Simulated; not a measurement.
The crystal is Al2ZnO4 (Gahnite).

```xyz
14
Lattice="0.0000 4.0427 4.0427 4.0427 0.0000 4.0427 4.0427 4.0427 0.0000" Properties=species:S:1:pos:R:3 pbc="T T T"
Al    1.0107    1.0107    1.0107
Al    1.0107    3.0320    3.0320
Al    3.0320    3.0320    1.0107
Al    3.0320    1.0107    3.0320
Zn    6.0640    6.0640    6.0640
Zn    4.0427    4.0427    4.0427
O     7.1912    7.1912    7.1912
O     2.9156    5.1698    5.1698
O     4.9369    4.9369    7.1912
O     5.1698    2.9156    5.1698
O     7.1912    4.9369    4.9369
O     2.9156    2.9156    2.9156
O     4.9369    7.1912    4.9369
O     5.1698    5.1698    2.9156
```

The cell and positions come from the Crystallography Open Database and are kept as given unless a step says otherwise.

Gaps computed with an electronic-structure code without a self-energy: LDA 4.01 eV, r2SCAN 4.74 eV, HSE06 5.96 eV and PBE0 6.69 eV. The mean ε∞ by LDA perturbation theory is 3.46.

Q: Estimate the G0W0@LDA gap with 4×4×4 mesh, 724 empty bands, screening to 180 eV, PAW set soft_1 files.

About 6.59 eV: on its mesh the run moves the gap from 4.02 eV by +2.57 eV. Among the scalar-relativistic levels given, PBE0 is nearest (+0.10 eV). One-shot corrections scale roughly with one over ε∞, here 0.29. Bands and cutoff are finite, so the gap is not at the basis limit. The miss can reach some tenths of an eV and take either sign; the mesh is an error of its own. A d shell, filled or nearly so, lies near the gap. One-shot GW converges very slowly in bands there, not always from below, and on a semilocal start the gap tends to come out low; starts rich in exact exchange can overshoot instead.

Measured cost of this study's runs, whether or not they are used above (Al2ZnO4, 14 atoms), all on 1 × NVIDIA H100 80GB HBM3 (shared by up to 6 runs) with 3 threads of AMD EPYC 7R13 (Zen 3), shared host:

| run | level | k-mesh | cutoff | empty bands | screening cutoff | frequencies | runs | wall time |
| --- | --- | --- | --- | --- | --- | --- | --- | --- |
| SCF and bands | LDA | 6×6×6 | 420 eV | – | – | – | 1 | 3.4 s |
| G0W0 | LDA | 2×2×2 to 4×4×4 | 420 eV to 930 eV | 119 to 1074 | 54 eV to 234 eV | contour deformation; plasmon pole | 8 | 7.7 s to 2.4 min each |
| SCF and bands | HSE06 | 4×4×4 | 420 eV | – | – | – | 1 | 35 s |
| SCF and bands | r2SCAN | 6×6×6 | 500 eV | – | – | – | 1 | 8.9 s |
| G0W0 | HSE06 | 4×4×4 | 420 eV | 724 | 180 eV | contour deformation | 1 | 2.1 min |
| SCF and optical response | LDA | 6×6×6 | 420 eV | – | – | – | 1 | 23 s |
| dielectric response | LDA | 4×4×4 | 420 eV | – | – | – | 1 | 27 s |
| SCF and bands | PBE0 | 4×4×4 | 420 eV | – | – | – | 1 | 30 s |
| G0W0 | PBE0 | 4×4×4 | 420 eV | 724 | 180 eV | contour deformation | 1 | 1.7 min |

[Paths, hosts, dates, memory and timing lines, banners, echoed tables and standing remarks are left out of the program output.]

[Logs are printed without paths, hosts, clocks, repeated set-up lines and the standing remarks that a program may print on its own settings, such as how far it seeks lower states.]

[Runs of the session that timed out or met a known fault of the program may be left out.]

[Cells called generated may have been cut or substituted from an entry of the Crystallography Open Database or the Materials Project.]

[Hosts, paths, dates, database ids (printed as entryN), source tags and the programs' standing remarks are cut or masked in the printed files.]
